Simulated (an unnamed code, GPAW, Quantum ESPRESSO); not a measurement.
# Bilayer T-ZrS2: surface electronic structure, part 5 of 8

Wanted: the bands by layer, the work function or ionisation potential, and valence spectra of bilayer T-ZrS2.

unnamed code, Quantum ESPRESSO 7.5 and GPAW 26.7.0; DFT, PBEsol, plane-wave PAW, default files, scalar-relativistic (the session's first sound run).

So far. Step 4 (Layer-resolved bands, DOS and potential): The largest force component on a free atom is 0.082 eV/Å. The relaxation held a dispersion term that this run leaves out, so the two needn't agree; the term doesn't enter the levels.

## Step 8: Quantum ESPRESSO: bands

Level of this step: DFT, PBEsol, plane waves, ultrasoft GBRV pseudopotentials, scalar-relativistic (Quantum ESPRESSO).

The bands are solved at chosen points on the fixed potential, and their plane-wave coefficients give each state's share by layer.

File bands.in:

```
&control
  calculation = 'bands'
  prefix = 'pes'
  outdir = './tmp'
  pseudo_dir = './pp'
  verbosity = 'high'
/
&system
  ibrav = 0
  nat = 6
  ntyp = 2
  ecutwfc = 40.0
  ecutrho = 200.0
  occupations = 'smearing'
  nbnd = 33
  smearing = 'fd'
  degauss = 0.00147
/
&electrons
  conv_thr = 6e-09
  mixing_beta = 0.3
  electron_maxstep = 120
  mixing_mode = 'local-TF'
  diago_full_acc = .true.
/
ATOMIC_SPECIES
S 32.0600 s_pbesol_v1.4.uspp.F.UPF
Zr 91.2240 zr_pbesol_v1.uspp.F.UPF
CELL_PARAMETERS angstrom
 3.629999041 -0.000000000 0.000000000
 -1.814999520 3.143671385 0.000000000
 0.000000000 0.000000000 23.765640000
ATOMIC_POSITIONS crystal
S 0.333333333 0.666666667 0.677561334
Zr -0.000000000 0.000000000 0.616845798
S 0.666666667 0.333333333 0.556129141
S 0.333333333 0.666666667 0.443870859
Zr 0.000000000 -0.000000000 0.383154202
S 0.666666667 0.333333333 0.322438666
K_POINTS crystal
48
 0.33333333 0.33333333 0.00000000 1
 0.31666667 0.31666667 0.00000000 1
 0.30000000 0.30000000 0.00000000 1
 0.28333333 0.28333333 0.00000000 1
 0.26666667 0.26666667 0.00000000 1
 0.25000000 0.25000000 0.00000000 1
 ! [... 40 more points ...]
 0.36666667 0.26666667 0.00000000 1
 0.35000000 0.30000000 0.00000000 1
```

Launch:

```sh
$ OMP_NUM_THREADS=1 mpirun -n 8 pw.x -nk 8 -in bands.in > bands.out
```

The log of the run:

```text
[banner, memory and clock lines left out]
Program PWSCF v.7.5 starts

          URL

     Atomic positions and unit cell read from directory:
     ./tmp/pes.save/

     Message from routine setup:
     using ibrav=0 with symmetry is DISCOURAGED, use correct ibrav instead

     G-vector sticks info

     bravais-lattice index     =            0
     lattice parameter (alat)  =       6.8597  a.u.
     unit-cell volume          =    1830.1630 (a.u.)^3
     number of atoms/cell      =            6
     number of atomic types    =            2
     number of electrons       =        48.00
     number of Kohn-Sham states=           33
     kinetic-energy cutoff     =      40.0000  Ry
     charge density cutoff     =     200.0000  Ry
     Exchange-correlation= SLA  PW   PSX  PSC
                           (   1   4  10   8   0   0   0)

     celldm(1)=   6.859704  celldm(2)=   0.000000  celldm(3)=   0.000000
     celldm(4)=   0.000000  celldm(5)=   0.000000  celldm(6)=   0.000000

     crystal axes: (cart. coord. in units of alat)
               a(1) = (   1.000000  -0.000000   0.000000 )
               a(2) = (  -0.500000   0.866025   0.000000 )
               a(3) = (   0.000000   0.000000   6.547010 )

     reciprocal axes: (cart. coord. in units 2 pi/alat)
               b(1) = (  1.000000  0.577350 -0.000000 )
               b(2) = (  0.000000  1.154701 -0.000000 )
               b(3) = ( -0.000000 -0.000000  0.152741 )

     PseudoPot. # 1 for S  read from file:
     ./pp/s_pbesol_v1.4.uspp.F.UPF
     Pseudo is Ultrasoft + core correction, Zval =  6.0
     Generated by new atomic code, or converted to UPF format
     Using radial grid of  907 points,  6 beta functions with:
                l(1) =   0
                l(2) =   0
                l(3) =   1
                l(4) =   1
                l(5) =   2
                l(6) =   2
     Q(r) pseudized with  8 coefficients,  rinner =    1.300   1.300   1.300
                                                       1.300   1.300

     PseudoPot. # 2 for Zr read from file:
     ./pp/zr_pbesol_v1.uspp.F.UPF
     Pseudo is Ultrasoft + core correction, Zval = 12.0
     Generated by new atomic code, or converted to UPF format
     Using radial grid of  887 points,  6 beta functions with:
                l(1) =   0
                l(2) =   0
                l(3) =   1
                l(4) =   1
                l(5) =   2
                l(6) =   2
     Q(r) pseudized with  6 coefficients,  rinner =    1.200   1.200   1.200
                                                       1.200   1.200

     atomic species   valence    mass     pseudopotential
     S                 6.00    32.06000     S ( 1.00)
     Zr               12.00    91.22400     Zr( 1.00)

     12 Sym. Ops., with inversion, found

                                    s                        frac. trans.

      isym =  1     identity

 cryst.   s( 1) = (     1          0          0      )
                  (     0          1          0      )
                  (     0          0          1      )

 cart.    s( 1) = (  1.0000000 -0.0000000  0.0000000 )
                  (  0.0000000  1.0000000  0.0000000 )
                  (  0.0000000  0.0000000  1.0000000 )

      isym =  2     180 deg rotation - cart. axis [1,0,0]

 cryst.   s( 2) = (     1          0          0      )
                  (    -1         -1          0      )
                  (     0          0         -1      )

 cart.    s( 2) = (  1.0000000 -0.0000000  0.0000000 )
                  (  0.0000000 -1.0000000  0.0000000 )
                  (  0.0000000  0.0000000 -1.0000000 )

      isym =  3     120 deg rotation - cryst. axis [0,0,1]

 cryst.   s( 3) = (     0          1          0      )
                  (    -1         -1          0      )
                  (     0          0          1      )

 cart.    s( 3) = ( -0.5000000 -0.8660254  0.0000000 )
                  (  0.8660254 -0.5000000  0.0000000 )
                  (  0.0000000  0.0000000  1.0000000 )

      isym =  4     120 deg rotation - cryst. axis [0,0,-1]

 cryst.   s( 4) = (    -1         -1          0      )
                  (     1          0          0      )
                  (     0          0          1      )

 cart.    s( 4) = ( -0.5000000  0.8660254  0.0000000 )
                  ( -0.8660254 -0.5000000  0.0000000 )
                  (  0.0000000  0.0000000  1.0000000 )

      isym =  5     180 deg rotation - cryst. axis [0,1,0]

 cryst.   s( 5) = (    -1         -1          0      )
[...]
cart.    s( 5) = ( -0.5000000 -0.8660254  0.0000000 )
[...]
isym =  6     180 deg rotation - cryst. axis [1,1,0]

 cryst.   s( 6) = (     0          1          0      )
[...]
cart.    s( 6) = ( -0.5000000  0.8660254  0.0000000 )
[...]
isym =  7     inversion

 cryst.   s( 7) = (    -1          0          0      )
[...]
cart.    s( 7) = ( -1.0000000  0.0000000  0.0000000 )
[...]
isym =  8     inv. 180 deg rotation - cart. axis [1,0,0]

 cryst.   s( 8) = (    -1          0          0      )
[...]
cart.    s( 8) = ( -1.0000000  0.0000000  0.0000000 )
[...]
isym =  9     inv. 120 deg rotation - cryst. axis [0,0,1]

 cryst.   s( 9) = (     0         -1          0      )
[...]
cart.    s( 9) = (  0.5000000  0.8660254  0.0000000 )
[...]
isym = 10     inv. 120 deg rotation - cryst. axis [0,0,-1]

 cryst.   s(10) = (     1          1          0      )
[...]
cart.    s(10) = (  0.5000000 -0.8660254  0.0000000 )
[...]
isym = 11     inv. 180 deg rotation - cryst. axis [0,1,0]

 cryst.   s(11) = (     1          1          0      )
                  (     0         -1          0      )
                  (     0          0          1      )

 cart.    s(11) = (  0.5000000  0.8660254  0.0000000 )
                  (  0.8660254 -0.5000000  0.0000000 )
                  (  0.0000000  0.0000000  1.0000000 )

      isym = 12     inv. 180 deg rotation - cryst. axis [1,1,0]

 cryst.   s(12) = (     0         -1          0      )
                  (    -1          0          0      )
                  (     0          0          1      )

 cart.    s(12) = (  0.5000000 -0.8660254  0.0000000 )
                  ( -0.8660254 -0.5000000  0.0000000 )
                  (  0.0000000  0.0000000  1.0000000 )

   Cartesian axes

     site n.     atom                  positions (alat units)
         1        S      tau(   1) = (  -0.0000000   0.5773503   4.4360008  )
[...]
4        S      tau(   4) = (  0.3333333  0.6666667  0.4438709  )
         5        Zr     tau(   5) = (  0.0000000  0.0000000  0.3831542  )
         6        S      tau(   6) = (  0.6666667  0.3333333  0.3224387  )

     number of k points=    48  Fermi-Dirac smearing, width (Ry)=  0.0015
                       cart. coord. in units 2pi/alat
        k(    1) = (   0.3333333   0.5773503   0.0000000), wk =   0.0416667
        k(    2) = (   0.3166667   0.5484828   0.0000000), wk =   0.0416667
        k(    3) = (   0.3000000   0.5196152   0.0000000), wk =   0.0416667
        k(    4) = (   0.2833333   0.4907477   0.0000000), wk =   0.0416667
        k(    5) = (   0.2666667   0.4618802   0.0000000), wk =   0.0416667
        k(    6) = (   0.2500000   0.4330127   0.0000000), wk =   0.0416667
        k(    7) = (   0.2333333   0.4041452   0.0000000), wk =   0.0416667
        k(    8) = (   0.2166667   0.3752777   0.0000000), wk =   0.0416667
        k(    9) = (   0.2000000   0.3464102   0.0000000), wk =   0.0416667
        k(   10) = (   0.1833333   0.3175426   0.0000000), wk =   0.0416667
        k(   11) = (   0.1666667   0.2886751   0.0000000), wk =   0.0416667
        k(   12) = (   0.1500000   0.2598076   0.0000000), wk =   0.0416667
        k(   13) = (   0.1333333   0.2309401   0.0000000), wk =   0.0416667
        k(   14) = (   0.1166667   0.2020726   0.0000000), wk =   0.0416667
        k(   15) = (   0.1000000   0.1732051   0.0000000), wk =   0.0416667
        k(   16) = (   0.0833333   0.1443376   0.0000000), wk =   0.0416667
[...]
cryst. coord.
[...]
k(   41) = (   0.4666667   0.0666667   0.0000000), wk =   0.0416667
        k(   42) = (   0.4500000   0.1000000   0.0000000), wk =   0.0416667
        k(   43) = (   0.4333333   0.1333333   0.0000000), wk =   0.0416667
        k(   44) = (   0.4166667   0.1666667   0.0000000), wk =   0.0416667
        k(   45) = (   0.4000000   0.2000000   0.0000000), wk =   0.0416667
        k(   46) = (   0.3833333   0.2333333   0.0000000), wk =   0.0416667
        k(   47) = (   0.3666667   0.2666667   0.0000000), wk =   0.0416667
        k(   48) = (   0.3500000   0.3000000   0.0000000), wk =   0.0416667

     Dense  grid:    87575 G-vectors     FFT dimensions: (  32,  32, 216)

     Smooth grid:    62575 G-vectors     FFT dimensions: (  27,  27, 192)

     The potential is recalculated from file :
     ./tmp/pes.save/charge-density

     negative rho (up, down):  1.242E-01 0.000E+00
     Starting wfcs are   42 randomized atomic wfcs

     Band Structure Calculation
     Davidson diagonalization with overlap

     Computing kpt #:     1  of     6 on this pool

     Computing kpt #:     2  of     6 on this pool

     Computing kpt #:     3  of     6 on this pool

     Computing kpt #:     4  of     6 on this pool

     Computing kpt #:     5  of     6 on this pool

     Computing kpt #:     6  of     6 on this pool

     ethr =  1.25E-11,  avg # of iterations = 63.0

     End of band structure calculation

          k = 0.3333 0.5774 0.0000 (  7821 PWs)   bands (ev):

   -48.3536 -48.3536 -26.5385 -26.5385 -26.5382 -26.5382 -26.4260 -26.4257
   -11.0649 -11.0649 -10.9789 -10.9789  -3.3031  -3.3031  -3.1570  -3.0493
    -3.0493  -2.7935  -1.6780  -1.6780  -1.5777  -1.4619  -1.4619  -1.1063
     2.6386   2.7287   3.3567   3.3567   3.5898   3.5898   5.5872   5.5872
     6.0146

          k = 0.3167 0.5485 0.0000 (  7829 PWs)   bands (ev):

   -48.3537 -48.3537 -26.5530 -26.5529 -26.5222 -26.5221 -26.4263 -26.4259
   -11.0951 -11.0560 -10.9744 -10.9733  -3.3580  -3.3315  -3.1979  -3.0615
    -2.9451  -2.7158  -1.6985  -1.6895  -1.6529  -1.4450  -1.3885  -1.0935
     2.6304   2.7011   3.2661   3.4782   3.5322   3.6455   5.4506   5.7501
     5.8271

          k = 0.3000 0.5196 0.0000 (  7823 PWs)   bands (ev):

   -48.3540 -48.3540 -26.5644 -26.5642 -26.5058 -26.5057 -26.4271 -26.4268
   -11.1332 -11.0618 -10.9755 -10.9639  -3.4410  -3.4055  -3.2181  -3.0553
    -2.7942  -2.5646  -1.7784  -1.7369  -1.6980  -1.4417  -1.2642  -1.0547
     2.6112   2.6504   3.1773   3.4624   3.6247   3.7030   5.3388   5.6448
     5.9490

          k = 0.2833 0.4907 0.0000 (  7827 PWs)   bands (ev):

   -48.3546 -48.3546 -26.5720 -26.5719 -26.4894 -26.4893 -26.4286 -26.4282
   -11.1733 -11.0705 -10.9894 -10.9643  -3.4983  -3.4720  -3.2295  -3.0293
    -2.6461  -2.4010  -1.8603  -1.7817  -1.7480  -1.4527  -1.1307  -0.9936
     2.5820   2.6029   3.0927   3.3852   3.7566   3.7581   5.2505   5.4953
     6.1480

          k = 0.2667 0.4619 0.0000 (  7833 PWs)   bands (ev):

[...]
6.3294

          k = 0.2500 0.4330 0.0000 (  7831 PWs)   bands (ev):

[...]
6.3919

          k = 0.2333 0.4041 0.0000 (  7827 PWs)   bands (ev):

[...]
6.2381

          k = 0.2167 0.3753 0.0000 (  7833 PWs)   bands (ev):

[...]
6.0299

          k = 0.2000 0.3464 0.0000 (  7823 PWs)   bands (ev):

[...]
5.7923

          k = 0.1833 0.3175 0.0000 (  7835 PWs)   bands (ev):

[...]
5.5503

          k = 0.1667 0.2887 0.0000 (  7823 PWs)   bands (ev):

[...]
5.3308

          k = 0.1500 0.2598 0.0000 (  7797 PWs)   bands (ev):

[...]
5.1753

          k = 0.1333 0.2309 0.0000 (  7783 PWs)   bands (ev):

[...]
5.1768

          k = 0.1167 0.2021 0.0000 (  7785 PWs)   bands (ev):

[...]
5.1882

          k = 0.1000 0.1732 0.0000 (  7759 PWs)   bands (ev):

[...]
5.2559

          k = 0.0833 0.1443 0.0000 (  7763 PWs)   bands (ev):

[...]
5.3257

[...]
k = 0.4667 0.3464 0.0000 (  7844 PWs)   bands (ev):

[...]
6.3149

          k = 0.4500 0.3753 0.0000 (  7837 PWs)   bands (ev):

[...]
6.4015

          k = 0.4333 0.4041 0.0000 (  7827 PWs)   bands (ev):

[...]
6.3952

          k = 0.4167 0.4330 0.0000 (  7829 PWs)   bands (ev):

[...]
6.3225

          k = 0.4000 0.4619 0.0000 (  7845 PWs)   bands (ev):

[...]
6.2086

          k = 0.3833 0.4907 0.0000 (  7829 PWs)   bands (ev):

[...]
6.0667

          k = 0.3667 0.5196 0.0000 (  7825 PWs)   bands (ev):

   -48.3539 -48.3539 -26.5689 -26.5688 -26.5025 -26.5024 -26.4269 -26.4265
   -11.1433 -11.0883 -10.9529 -10.9378  -3.4878  -3.4804  -3.1941  -3.0636
    -2.7224  -2.5248  -1.7670  -1.7225  -1.6971  -1.5188  -1.2035  -1.0779
     2.5563   2.5732   3.3705   3.5151   3.5599   3.6565   5.3941   5.6449
     5.9085

          k = 0.3500 0.5485 0.0000 (  7823 PWs)   bands (ev):

   -48.3537 -48.3537 -26.5540 -26.5539 -26.5213 -26.5212 -26.4263 -26.4259
   -11.0968 -11.0615 -10.9703 -10.9687  -3.3617  -3.3507  -3.1959  -3.0648
    -2.9281  -2.7077  -1.7014  -1.6787  -1.6496  -1.4896  -1.3536  -1.0967
     2.6251   2.6846   3.3160   3.4442   3.5522   3.6317   5.4635   5.7393
     5.8250

     XML data file, pseudopotentials, collected wavefunctions

```

A(k,E), total over k along the path and E. Zero: valence-band maximum.

Ten even steps from '_' (0.04 eV⁻¹) to '@' (5.36 eV⁻¹), each cell a mean:
```
....::--====++++++++==--::::==++++++==::..________....::....
____......::::........________..::............::......______
----==========--::..__________....::--==++**########**==----
##**++--::..::::==----::..::::--==++**++==--::::::--==**####
++++++++++++====------==========++==::..____________..::--==
..::::--====++**##%%##**++**##++--....____________..--==::..
____________........--++**++------====----::::::----::______
____________________..........____......::::----::..________
________________....::--++==::......________________________
__________..------==##@@%%@@%%++====--::..........__________
......--====----**##**::..::++**********++++++++++--::......
++++++==::--==++++==::::::::::----::::--========++**++++++++
@@@@%%##%%##**++--..............--==----==========**%%%%@@@@
::==**####++++++++++++******++++++##%%######%%%%%%####**==::
****++====**##********++==++++**++++**++================****
%%%%##****++====----::::::::::----====++==::::....::--++##%%
....::::........::::::::::::::::::::..::--==--::::--==--::..
________________________..________________..::--::....______
____________________________________________________________
____________________________________________________________
____________________________________________________________
____________________________________________________________
```
Columns: k along the path (Å⁻¹) from 0 to 2.73; rows upwards: E (eV) from -7.23 to 4.94.

Peaks of A(k,E) at the labelled points: for each region the eleven nearest the zero at most, each over 6 % of that point's highest, and the highest may be left out; weight and spread sum the levels within three half widths or 0.3 eV, so near peaks share levels. Peaks of the spectral function, the first 40 of 56 rows:

```
point  weight on  E (eV)  A (1/eV)  weight near the peak  rms spread of levels (eV)
    K      total   -3.45     6.695                     6                      0.175
    K      total   -1.89      6.95                     6                      0.195
    K      total    2.37     3.493                     2                      0.045
    K      total    3.09     5.024                     4                      0.117
    K        top   -3.39     2.161                 1.729                      0.153
    K        top   -1.93     2.276                 1.878                       0.18
    K        top    2.37     1.343                  0.77                      0.045
    K        top    3.09     1.951                 1.555                      0.117
    K     middle   -3.59     3.217                 2.543                      0.174
    K     middle   -1.85      2.47                 2.244                      0.208
    K     middle    2.37     0.806                  0.46                      0.045
    K     middle    3.11     1.123                 0.889                      0.117
    Γ      total   -4.39     1.813                     1                          0
    Γ      total   -3.57     2.099                     1                          0
    Γ      total   -2.75     6.499                     4                      0.021
    Γ      total   -1.43     1.972                     1                          0
    Γ      total   -0.09     6.855                     5                      0.094
    Γ      total    1.59     6.576                     4                      0.018
    Γ      total    2.57       2.8                     2                      0.109
    Γ        top   -4.39     0.589                 0.319                          0
    Γ        top   -3.57     0.813                 0.402                          0
    Γ        top   -2.75     2.281                 1.403                      0.021
    Γ        top   -1.43      0.68                 0.349                          0
    Γ        top   -0.11     1.957                 1.423                      0.095
    Γ        top    1.59     2.698                 1.659                      0.018
    Γ        top    2.53     0.927                 0.633                      0.108
    Γ     middle   -4.39     0.636                 0.363                          0
    Γ     middle   -3.57     0.472                 0.196                          0
    Γ     middle   -2.75     1.936                 1.194                      0.021
    Γ     middle   -1.43     0.612                 0.301                          0
    Γ     middle   -0.09     2.944                 2.154                      0.091
    Γ     middle    1.59      1.18                 0.683                      0.018
    Γ     middle    2.65     0.992                 0.734                      0.107
    M      total   -4.53      3.19                     2                      0.043
    M      total   -3.25     2.379                     2                      0.235
    M      total   -2.47     5.366                     5                      0.198
    M      total   -1.61     2.552                     2                       0.24
    M      total   -0.89     4.095                     3                      0.124
    M      total    1.01     3.158                     2                      0.046
    M      total    3.47     4.194                     4                      0.163
```

Levels are drawn here with a half width of 0.2 eV, so heights of A(k,E) don't compare between steps with other widths.

(Continued in part 6 of 8.)

[Logs are printed without paths, hosts, clocks, repeated set-up lines and the standing remarks that a program may print on its own settings, such as how far it seeks lower states.]

[Hosts, paths, dates, database ids (printed as entryN), source tags and the programs' standing remarks are cut or masked in the printed files.]

[Maps of the electrostatic potential energy from the unnamed code leave out the sawtooth potential of an applied field or a dipole correction, so their vacuum need not be flat; work functions include it.]
